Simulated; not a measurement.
# Charge state +2 of V_O in SnO2 (P4_2/mnm)

One charge state (+2) of a vacancy in SnO2 (P4_2/mnm), run in a cell of 72 host atoms with 1 O taken out.

Program: an electronic-structure code. Level of theory: plane-wave PAW DFT, r2SCAN; relaxation and single points of a defect supercell at fixed charge in a uniform background. Results are calculated unless marked as measured.

### Step 1. Set-up

The cell holds 71 atoms: 24 Sn and 47 O. Cell: a = 9.516 Å, b = 9.516 Å, c = 9.602 Å, α = 90.0°, β = 90.0°, γ = 90.0°. It derives from SnO2 (space group P4_2/mnm). Nearest the centre at fractional (0.403, 0.597, 0.500): Sn25 at 2.06 Å, Sn61 at 2.07 Å, Sn67 at 2.07 Å, O44 at 2.61 Å, O70 at 2.92 Å, O64 at 2.92 Å, O18 at 2.92 Å, O12 at 2.92 Å. The cell carries charge +2.

Screening for the image-charge correction: ε∞ = (4.60, 4.60, 4.91), ε0 = (13.48, 13.48, 10.42), from a response run on this crystal (DFPT, PBEsol) at that run's own cell.

The cell's shortest repeat is 9.5 Å.

### Step 2. Relaxation, r2SCAN

Random displacements of about 0.05 Å break the site symmetry at the start, so that the relaxation can reach a distorted minimum if there is one. Forces are taken at one point at (¼, ¼, ¼). The cell holds 2 electrons fewer than the neutral one, with a uniform background that keeps it neutral on the whole.

qp2.relax/input.yaml

```yaml
crystal:
  lattice:
    - [9.51550307, 0.0, 0.0]
    - [0.0, 9.51550307, 0.0]
    - [0.0, 0.0, 9.60204439]
  atoms:
    - { symbol: Sn, position: [0.25, 0.25, 0.16666667] }
    - { symbol: Sn, position: [0.0, 0.0, 0.0] }
    - { symbol: O, position: [0.09702862, 0.40297138, 0.16666667] }
    - { symbol: O, position: [0.40297138, 0.09702862, 0.16666667] }
    - { symbol: O, position: [0.15297138, 0.15297138, 0.0] }
    - { symbol: O, position: [0.34702862, 0.34702862, 0.0] }
    - { symbol: Sn, position: [0.25, 0.25, 0.5] }
    - { symbol: Sn, position: [0.0, 0.0, 0.33333333] }
    - { symbol: O, position: [0.09702862, 0.40297138, 0.5] }
    - { symbol: O, position: [0.40297138, 0.09702862, 0.5] }
    - { symbol: O, position: [0.15297138, 0.15297138, 0.33333333] }
    - { symbol: O, position: [0.34702862, 0.34702862, 0.33333333] }
    - { symbol: Sn, position: [0.25, 0.25, 0.83333333] }
    - { symbol: Sn, position: [0.0, 0.0, 0.66666667] }
    - { symbol: O, position: [0.09702862, 0.40297138, 0.83333333] }
    - { symbol: O, position: [0.40297138, 0.09702862, 0.83333333] }
    - { symbol: O, position: [0.15297138, 0.15297138, 0.66666667] }
    - { symbol: O, position: [0.34702862, 0.34702862, 0.66666667] }
    - { symbol: Sn, position: [0.25, 0.75, 0.16666667] }
    - { symbol: Sn, position: [0.0, 0.5, 0.0] }
    - { symbol: O, position: [0.09702862, 0.90297138, 0.16666667] }
    - { symbol: O, position: [0.40297138, 0.59702862, 0.16666667] }
    - { symbol: O, position: [0.15297138, 0.65297138, 0.0] }
    - { symbol: O, position: [0.34702862, 0.84702862, 0.0] }
    - { symbol: Sn, position: [0.25, 0.75, 0.5] }
    - { symbol: Sn, position: [0.0, 0.5, 0.33333333] }
    - { symbol: O, position: [0.09702862, 0.90297138, 0.5] }
    - { symbol: O, position: [0.15297138, 0.65297138, 0.33333333] }
    - { symbol: O, position: [0.34702862, 0.84702862, 0.33333333] }
    - { symbol: Sn, position: [0.25, 0.75, 0.83333333] }
    - { symbol: Sn, position: [0.0, 0.5, 0.66666667] }
    - { symbol: O, position: [0.09702862, 0.90297138, 0.83333333] }
    - { symbol: O, position: [0.40297138, 0.59702862, 0.83333333] }
    - { symbol: O, position: [0.15297138, 0.65297138, 0.66666667] }
    - { symbol: O, position: [0.34702862, 0.84702862, 0.66666667] }
    - { symbol: Sn, position: [0.75, 0.25, 0.16666667] }
    - { symbol: Sn, position: [0.5, 0.0, 0.0] }
    - { symbol: O, position: [0.59702862, 0.40297138, 0.16666667] }
    - { symbol: O, position: [0.90297138, 0.09702862, 0.16666667] }
    - { symbol: O, position: [0.65297138, 0.15297138, 0.0] }
    - { symbol: O, position: [0.84702862, 0.34702862, 0.0] }
    - { symbol: Sn, position: [0.75, 0.25, 0.5] }
    - { symbol: Sn, position: [0.5, 0.0, 0.33333333] }
    - { symbol: O, position: [0.59702862, 0.40297138, 0.5] }
    - { symbol: O, position: [0.90297138, 0.09702862, 0.5] }
    - { symbol: O, position: [0.65297138, 0.15297138, 0.33333333] }
    - { symbol: O, position: [0.84702862, 0.34702862, 0.33333333] }
    - { symbol: Sn, position: [0.75, 0.25, 0.83333333] }
    - { symbol: Sn, position: [0.5, 0.0, 0.66666667] }
    - { symbol: O, position: [0.59702862, 0.40297138, 0.83333333] }
    - { symbol: O, position: [0.90297138, 0.09702862, 0.83333333] }
    - { symbol: O, position: [0.65297138, 0.15297138, 0.66666667] }
    - { symbol: O, position: [0.84702862, 0.34702862, 0.66666667] }
    - { symbol: Sn, position: [0.75, 0.75, 0.16666667] }
    - { symbol: Sn, position: [0.5, 0.5, 0.0] }
    - { symbol: O, position: [0.59702862, 0.90297138, 0.16666667] }
    - { symbol: O, position: [0.90297138, 0.59702862, 0.16666667] }
    - { symbol: O, position: [0.65297138, 0.65297138, 0.0] }
    - { symbol: O, position: [0.84702862, 0.84702862, 0.0] }
    - { symbol: Sn, position: [0.75, 0.75, 0.5] }
    - { symbol: Sn, position: [0.5, 0.5, 0.33333333] }
    - { symbol: O, position: [0.59702862, 0.90297138, 0.5] }
    - { symbol: O, position: [0.90297138, 0.59702862, 0.5] }
    - { symbol: O, position: [0.65297138, 0.65297138, 0.33333333] }
    - { symbol: O, position: [0.84702862, 0.84702862, 0.33333333] }
    - { symbol: Sn, position: [0.75, 0.75, 0.83333333] }
    - { symbol: Sn, position: [0.5, 0.5, 0.66666667] }
    - { symbol: O, position: [0.59702862, 0.90297138, 0.83333333] }
    - { symbol: O, position: [0.90297138, 0.59702862, 0.83333333] }
    - { symbol: O, position: [0.65297138, 0.65297138, 0.66666667] }
    - { symbol: O, position: [0.84702862, 0.84702862, 0.66666667] }
  host:
    repeats: [2, 2, 3]
    atoms:
      - { symbol: Sn, position: [0.5, 0.5, 0.5] }
      - { symbol: Sn, position: [0.0, 0.0, 0.0] }
      - { symbol: O, position: [0.19405723, 0.80594277, 0.5] }
      - { symbol: O, position: [0.80594277, 0.19405723, 0.5] }
      - { symbol: O, position: [0.30594277, 0.30594277, 0.0] }
      - { symbol: O, position: [0.69405723, 0.69405723, 0.0] }
total_charge: 2
basis:
  ecutwfc: 500
  xc_grid: 2
hamiltonian:
  xc: r2scan
  pseudopotentials: { kind: paw, paw: { folder: soft_1 } }
kpoints:
  mp_grid: { grid: [1, 1, 1], shift: [0.25, 0.25, 0.25] }
scf:
  occupations: { method: fixed }
  max_iter: 60
output:
  forces: true
  charged_corrections:
    epsilon: [4.6, 4.6, 4.91]
    static_epsilon: [13.48, 13.48, 10.42]
    defect_position: [0.402971, 0.597029, 0.5]
relax:
  f_tol: 0.02
  max_steps: 80
  random_displacement: { amplitude: 0.05, seed: 6420 }
checkpoint:
  write: "../qp2.relax.run"
  compress: false
  write_wavefunctions: true
  write_every: 100000
```

Launch:

```bash
> dft run input.yaml --threads 4 --pin off --max-ram 15073MiB --backend cpu --events-out ev --progress --plain --runs-dir out
```

Numbers of over 12 decimals in the logs are rounded to 6 here.

What it wrote:

```text
[... repeated set-up lines and file paths are left out, and long positions are rounded to six places ...]
Engine: dft, aarch64-unknown-linux-gnu
Pseudopotentials: kind: paw
Pseudopotential: Sn, paw, valence charge 14, recommended cutoff 500 eV (meta_gga), soft_1/Sn.paw
Pseudopotential: O, paw, valence charge 6, recommended cutoff 500 eV (meta_gga), soft_1/O.paw
Functional definition: r2SCAN
  parameter k0 = 0.174
  parameter k1 = 0.065
  parameter a1 = 4.9479
  exchange = r2scan_x(k0 = k0, k1 = k1, a1 = a1)
  correlation = r2scan_c
Crystal: 71 atoms, lattice volume = 869.415 Å³
Basis set: ecut = 500 eV, 22119 PW (Γ), exchange–correlation on 144×144×144 points (8 copies of the dense FFT grid, shifted against one another)
Bands: 379, of which v1, the nominal top of the filled ones, is band 308 counted from 1 (307 counted from 0)
Symmetry: 1 space group operations
k-points: 1
Non-local potential: Sn, projectors of the file, l = 0: 2, l = 1: 2, l = 2: 2, l = 3: 1
Non-local potential: O, projectors of the file, l = 0: 2, l = 1: 2, l = 2: 1
PAW form: soft (Blöchl's): semilocal exchange-correlation on the pseudo side does not see the compensation charge
PAW frozen core: Sn, regenerated for the run's functional (the file was generated under x = pbe(κ = 0.804, μ = 0.219515), c = pbe(β = 0.066725))
PAW frozen core: O, regenerated for the run's functional (the file was generated under x = pbe(κ = 0.804, μ = 0.219515), c = pbe(β = 0.066725))
PAW one-centre angular grid: Sn, 590 points (default); XC on 160 Gauss nodes
PAW one-centre angular grid: O, 302 points (default); XC on 160 Gauss nodes
Initial density: superposition of atomic densities (chi_scale 0.1, normalization cell, long waves kept (reshape's long-wave potential 0.27 eV rms))
Initial wavefunctions: pseudopotential atomic-orbital guess
Functional: x = r2scan, c = r2scan; τ floored in thin density (d = 2e-4 eV/Å³)
SCF iter   1: F=—  HF=-171684.077996 eV  |F-HF|=—  |Δ(HF+E_count)|=         —  Δρ=8.73e-2  dr2=5.50e1  dr2_τ=6.09e0  ethr=3.10e-3  ⟨swp⟩=4.0  Hψ=1204  notcnv=0  defer=68
preconditioner: auto → Resta (q_TF=auto, 2.576 Å⁻¹)  ε∞=3.2  [insulator: Δε(μ)=1.512 eV  Ē_g=21.028 eV  n_scr=250 (ndim 8)  ℏωp=31.3 eV  f_vac=0.000  ε∞_Penn≈3.2]
SCF iter   2: F=—  HF=-171676.498192 eV  |F-HF|=—  |Δ(HF+E_count)|=    7.58e0  Δρ=4.19e-2  dr2=8.37e0  dr2_τ=8.78e-1  ethr=3.10e-3  ⟨swp⟩=3.0  Hψ=606  notcnv=0  defer=68
SCF iter   3: F=—  HF=-171677.767347 eV  |F-HF|=—  |Δ(HF+E_count)|=    1.27e0  Δρ=1.44e-2  dr2=1.50e0  dr2_τ=1.09e-1  ethr=1.36e-3  ⟨swp⟩=4.0  Hψ=622  notcnv=0  defer=68
SCF iter   4: F=—  HF=-171677.835187 eV  |F-HF|=—  |Δ(HF+E_count)|=   6.78e-2  Δρ=3.70e-3  dr2=9.30e-2  dr2_τ=1.07e-2  ethr=2.44e-4  ⟨swp⟩=3.0  Hψ=497  notcnv=0  defer=69
SCF iter   5: F=—  HF=-171677.851256 eV  |F-HF|=—  |Δ(HF+E_count)|=   1.61e-2  Δρ=2.16e-3  dr2=3.68e-2  dr2_τ=4.09e-3  ethr=1.51e-5  ⟨swp⟩=3.0  Hψ=722  notcnv=0  defer=69
SCF iter   6: F=—  HF=-171677.847190 eV  |F-HF|=—  |Δ(HF+E_count)|=   4.07e-3  Δρ=5.42e-4  dr2=1.78e-3  dr2_τ=1.42e-4  ethr=5.98e-6  ⟨swp⟩=3.0  Hψ=622  notcnv=0  defer=69
SCF iter   7: F=—  HF=-171677.849283 eV  |F-HF|=—  |Δ(HF+E_count)|=   2.09e-3  Δρ=2.80e-4  dr2=7.30e-4  dr2_τ=6.01e-5  ethr=2.89e-7  ⟨swp⟩=2.0  Hψ=621  notcnv=0  defer=69
SCF iter   8: F=—  HF=-171677.849179 eV  |F-HF|=—  |Δ(HF+E_count)|=   1.04e-4  Δρ=6.80e-5  dr2=3.45e-5  dr2_τ=4.07e-6  ethr=1.19e-7  ⟨swp⟩=2.0  Hψ=498  notcnv=0  defer=69
SCF iter   9: F=-171677.849185 eV  HF=-171677.849185 eV  |F-HF|=9.26e-8  |Δ(HF+E_count)|=   6.07e-6  Δρ=2.65e-5  dr2=5.86e-6  dr2_τ=5.54e-7  ethr=1.62e-9  ⟨swp⟩=4.0  Hψ=1140  notcnv=0
SCF 1 converged in 9 iterations: F = -171677.849185 eV  dr2 = 5.86e-6
  greatest PAW one-centre occupation: 0.996 electrons in one spin orbital (limit 2), on the Sn atom at site 6 (counted from 0), in its partial waves of l = 2
relax step   1: F+E_penalty+E_count = -171677.84918509 eV  Δ(F+E_penalty+E_count) = +0.000e0 eV  max|allowed force component| = 3.483e0 eV/Å  Δτ_max = 0.0000 Å  (9 SCF iters, dr2 threshold 1.00e-5 eV, accepted)
[... the SCF cycles and remarks between the steps are left out from here to the last step ...]
relax step   2: F+E_penalty+E_count = -171680.94407231 eV  Δ(F+E_penalty+E_count) = -3.095e0 eV  max|allowed force component| = 1.150e0 eV/Å  Δτ_max = 0.1936 Å  (7 SCF iters, dr2 threshold 1.00e-4 eV, accepted)
relax step   3: F+E_penalty+E_count = -171681.28950216 eV  Δ(F+E_penalty+E_count) = -3.454e-1 eV  max|allowed force component| = 1.183e0 eV/Å  Δτ_max = 0.2000 Å  (7 SCF iters, dr2 threshold 8.27e-5 eV, accepted)
relax step   4: F+E_penalty+E_count = -171681.52177161 eV  Δ(F+E_penalty+E_count) = -2.323e-1 eV  max|allowed force component| = 2.127e-1 eV/Å  Δτ_max = 0.1269 Å  (6 SCF iters, dr2 threshold 1.00e-4 eV, accepted)
relax step   5: F+E_penalty+E_count = -171681.52998340 eV  Δ(F+E_penalty+E_count) = -8.212e-3 eV  max|allowed force component| = 1.949e-2 eV/Å  Δτ_max = 0.0138 Å  (6 SCF iters, dr2 threshold 2.83e-6 eV, accepted)
iter 1 solved again at ethr=1.86e-10 eV; its pass at ethr=3.10e-3 eV (dr2=1.15e-6 eV) is discarded
SCF iter   1: F=—  HF=-171681.529984 eV  |F-HF|=—  |Δ(HF+E_count)|=         —  Δρ=1.29e-5  dr2=1.15e-6  dr2_τ=1.36e-7  ethr=1.86e-10  ⟨swp⟩=1.0  Hψ=948  notcnv=0  defer=67
SCF iter   2: F=—  HF=-171681.529984 eV  |F-HF|=—  |Δ(HF+E_count)|=   1.02e-7  Δρ=4.15e-6  dr2=1.42e-7  dr2_τ=3.22e-8  ethr=1.86e-10  ⟨swp⟩=2.0  Hψ=620  notcnv=0  defer=67
SCF iter   3: F=-171681.529984 eV  HF=-171681.529984 eV  |F-HF|=2.26e-8  |Δ(HF+E_count)|=   3.29e-8  Δρ=2.36e-6  dr2=4.92e-8  dr2_τ=2.18e-9  ethr=1.62e-11  ⟨swp⟩=4.0  Hψ=1003  notcnv=0
SCF 6 converged in 3 iterations: F = -171681.529984 eV  dr2 = 4.92e-8
relax step   6: F+E_penalty+E_count = -171681.52998398 eV  Δ(F+E_penalty+E_count) = -5.802e-7 eV  max|allowed force component| = 1.949e-2 eV/Å  Δτ_max = 0.0000 Å  (3 SCF iters, accepted)
NSCF: frozen V_eff on 1 k-points
the band table was solved once a step of the walk had ended and its energy, with any forces and stress, was formed, with the checks that follow a solve (1623 applications of the Hamiltonian). They found nothing against the state; [...]
iter 1 solved again at ethr=7.99e-12 eV; its pass at ethr=3.10e-3 eV (dr2=4.92e-8 eV) is discarded
SCF iter   1: F=—  HF=-171681.529984 eV  |F-HF|=—  |Δ(HF+E_count)|=         —  Δρ=2.36e-6  dr2=4.92e-8  dr2_τ=2.18e-9  ethr=7.99e-12  ⟨swp⟩=1.0  Hψ=1052  notcnv=0
SCF iter   2: F=-171681.529984 eV  HF=-171681.529984 eV  |F-HF|=9.66e-9  |Δ(HF+E_count)|=   1.71e-8  Δρ=1.52e-6  dr2=2.12e-8  dr2_τ=7.03e-10  ethr=7.98e-12  ⟨swp⟩=3.0  Hψ=735  notcnv=0
SCF 7 converged in 2 iterations: F = -171681.529984 eV  dr2 = 2.12e-8
NSCF: frozen V_eff on 1 k-points
the band table was solved once a step of the walk had ended and its energy, with any forces and stress, was formed, with the checks that follow a solve (1184 applications of the Hamiltonian). They found nothing against the state; [...]
SCF converged after 2 iterations
Free energy (F): -171681.529984 eV
Harris-Foulkes:  -171681.529984 eV  (|F-HF|=9.66e-9)
Internal energy: -171681.529984 eV  (E = F + TS)
E sigma→0 (E₀):  -171681.529984 eV
Fermi energy:    8.668103 eV
--- Per-component energies (eV) ---
  E_band       = -2006.681630
  E_kinetic    = 12053.124058
  E_local      = -38720.687013  (includes V_loc(G=0)·N_el)
  E_nonlocal   = 5917.103728
  E_hartree    = 17698.388491
  E_xc         = -6062.746019
  E_vxc        = -6778.738429  (∫ρ·V_xc dr)
  E_paw        = -113352.847726  (= ΣΔE_a)
  E_vpaw       = -10299.659978  (= ΣTr[D̂ρ^β])
  E_aug_tail   = 0.014814  (compensation charges beyond the density's cutoff)
  E_vtau       = 425.383279  (kinetic-family band-sum trace: ∫τ·v_τ [+ j·A + Jᵃ·Aᵃ] dr)
  E_ewald      = -49230.026794
  E_core_change = 16.146476  (= ΣΔE_core)
  E_smearing   = -0.000000  (= −TS)
  E_closure    = -0.000000  (closes the sum)
  E_deformation_potential = 35.089675  (in the stress; not in F)
  Σ components = -171681.529984   (vs F -171681.529984, Δ=0.00e0)
--- Forces (eV/Å), atoms counted from 1 ---
  atom   1  Sn     0.01345547     0.01415483     0.00135442
  atom   2  Sn     0.01950582    -0.01872395    -0.00074473
  [... 15 atoms left out ...]
  atom  18  O     -0.00469745    -0.00912170     0.00244024
  [... 6 atoms left out ...]
  atom  25  Sn     0.01145263    -0.00948228     0.00060187
  [... 2 atoms left out ...]
  atom  28  O      0.00014805    -0.00007577    -0.00582236
  [... 5 atoms left out ...]
  atom  34  O     -0.00170259    -0.00149906     0.00554360
  atom  35  O     -0.00131744     0.00083069     0.00604678
  [... 8 atoms left out ...]
  atom  44  O      0.00859512    -0.00739440     0.00009526
  [... 16 atoms left out ...]
  atom  61  Sn    -0.00944639     0.01124395     0.00021777
  [... 2 atoms left out ...]
  atom  64  O      0.00984878     0.00457098    -0.00257004
  [... 2 atoms left out ...]
  atom  67  Sn    -0.00947278     0.01018726    -0.00159355
  [... 2 atoms left out ...]
  atom  70  O      0.01007220     0.00475794     0.00297701
  [... 1 atom left out ...]
  max |Σ_I F_I| component: 2.11e-3 eV/Å
--- Charged-cell corrections in eV (Makov–Payne, q = +2.000 e, ε = [13.480, 13.480, 10.420]) ---
  F (periodic)     = -171681.529984  (uncorrected; the corrections below are reported, never added to it)
  E_corr1          = +0.687518  (monopole, q²α_M/2ε̄L, of the cell on which ε is isotropic)
  F Makov-Payne    = -171680.842466  (F + E_corr1; no measured alignment; for a localised charge, not one spread in a band: unchecked)
  no potential alignment in this run, which stands beside a crystal: run the host's input off dft write-host-input, and read the two finished runs by dft place-levels (neither reads a slab, a wire or a sheet, whose cell leaves a vacuum)
--- Band table (eV) ---
  k-point 0: bands = ["-13.1297", "-13.0160", "-12.9691", "-12.9329", [... 371 left out ...] "20.6551", "20.7032", "20.7186", "20.7485"]
--- Relaxed structure (6 steps of the walk, 6 accepted, 0 SCFs on fresh bases) ---
  F+E_penalty+E_count = -171681.52998398 eV   max|allowed force component| = 1.949e-2 eV/Å
  atoms:
    - { symbol: Sn, position: [0.248285, 0.250392, 0.165656] }
    - { symbol: Sn, position: [0.004771, -0.005271, -0.000578] }
    [... 15 atoms left out ...]
    - { symbol: O, position: [0.346620, 0.354150, 0.663346] }
    [... 6 atoms left out ...]
    - { symbol: Sn, position: [0.232706, 0.766795, 0.499418] }
    [... 2 atoms left out ...]
    - { symbol: O, position: [0.160943, 0.647559, 0.338702] }
    [... 5 atoms left out ...]
    - { symbol: O, position: [0.161025, 0.647530, 0.660159] }
    - { symbol: O, position: [0.351953, 0.838580, 0.660129] }
    [... 8 atoms left out ...]
    - { symbol: O, position: [0.587148, 0.412291, 0.499425] }
    [... 16 atoms left out ...]
    - { symbol: Sn, position: [0.512548, 0.486898, 0.318334] }
    [... 2 atoms left out ...]
    - { symbol: O, position: [0.645369, 0.652856, 0.335510] }
    [... 2 atoms left out ...]
    - { symbol: Sn, position: [0.512591, 0.486950, 0.680517] }
    [... 2 atoms left out ...]
    - { symbol: O, position: [0.645439, 0.652861, 0.663367] }
    [... 1 atom left out ...]
```

Run time: 2.6 min. Hardware: 4 threads of Arm Neoverse V2, shared host; peak memory 2.7 GiB; 10 min of CPU time.

Relaxation path:

```tsv
step	energy less that of the first step (eV)	largest force component (eV/Å)
1	0.0000	3.4833
2	-3.0949	1.1502
3	-3.4403	1.1826
4	-3.6726	0.2127
5	-3.6808	0.0195
6	-3.6808	0.0195
```

The atoms that moved most (Å, from the sites as typed, ahead of the random displacement, the mean shift of all atoms taken out):

```tsv
atom	dx	dy	dz	length
Sn25	-0.161	0.161	0.000	0.228
Sn61	0.123	-0.123	-0.138	0.222
Sn67	0.123	-0.123	0.139	0.222
O44	-0.091	0.090	0.000	0.128
O27	-0.083	0.082	0.000	0.117
O50	0.045	-0.046	0.095	0.114
O38	0.045	-0.046	-0.095	0.114
O34	0.080	-0.050	-0.057	0.110
```

The largest force component ends at 0.0195 eV/Å, within the tolerance of 0.02 eV/Å. The energy fell by 3.68 eV, counted from the randomly displaced start.

The atoms nearest to the centre after the run:

```tsv
atom	distance (Å)
Sn67	2.278
Sn61	2.287
Sn25	2.288
O44	2.482
O35	2.808
O34	2.810
O29	2.813
O28	2.817
O70	2.840
O18	2.844
O64	2.846
O12	2.851
```

(Continued in part 2 of 2.)

[Logs are printed without paths, hosts, clocks, repeated set-up lines and the standing remarks that a program may print on its own settings, such as how far it seeks lower states.]

[Hosts, paths, dates, database ids (printed as entryN), source tags and the programs' standing remarks are cut or masked in the printed files.]

[A defect's name tells the site on which it was built; relaxed atoms can leave that site.]

[For some hosts the program warned that the k-mesh of the response run may be too coarse for force constants and the static dielectric constant; such warnings are not shown here.]
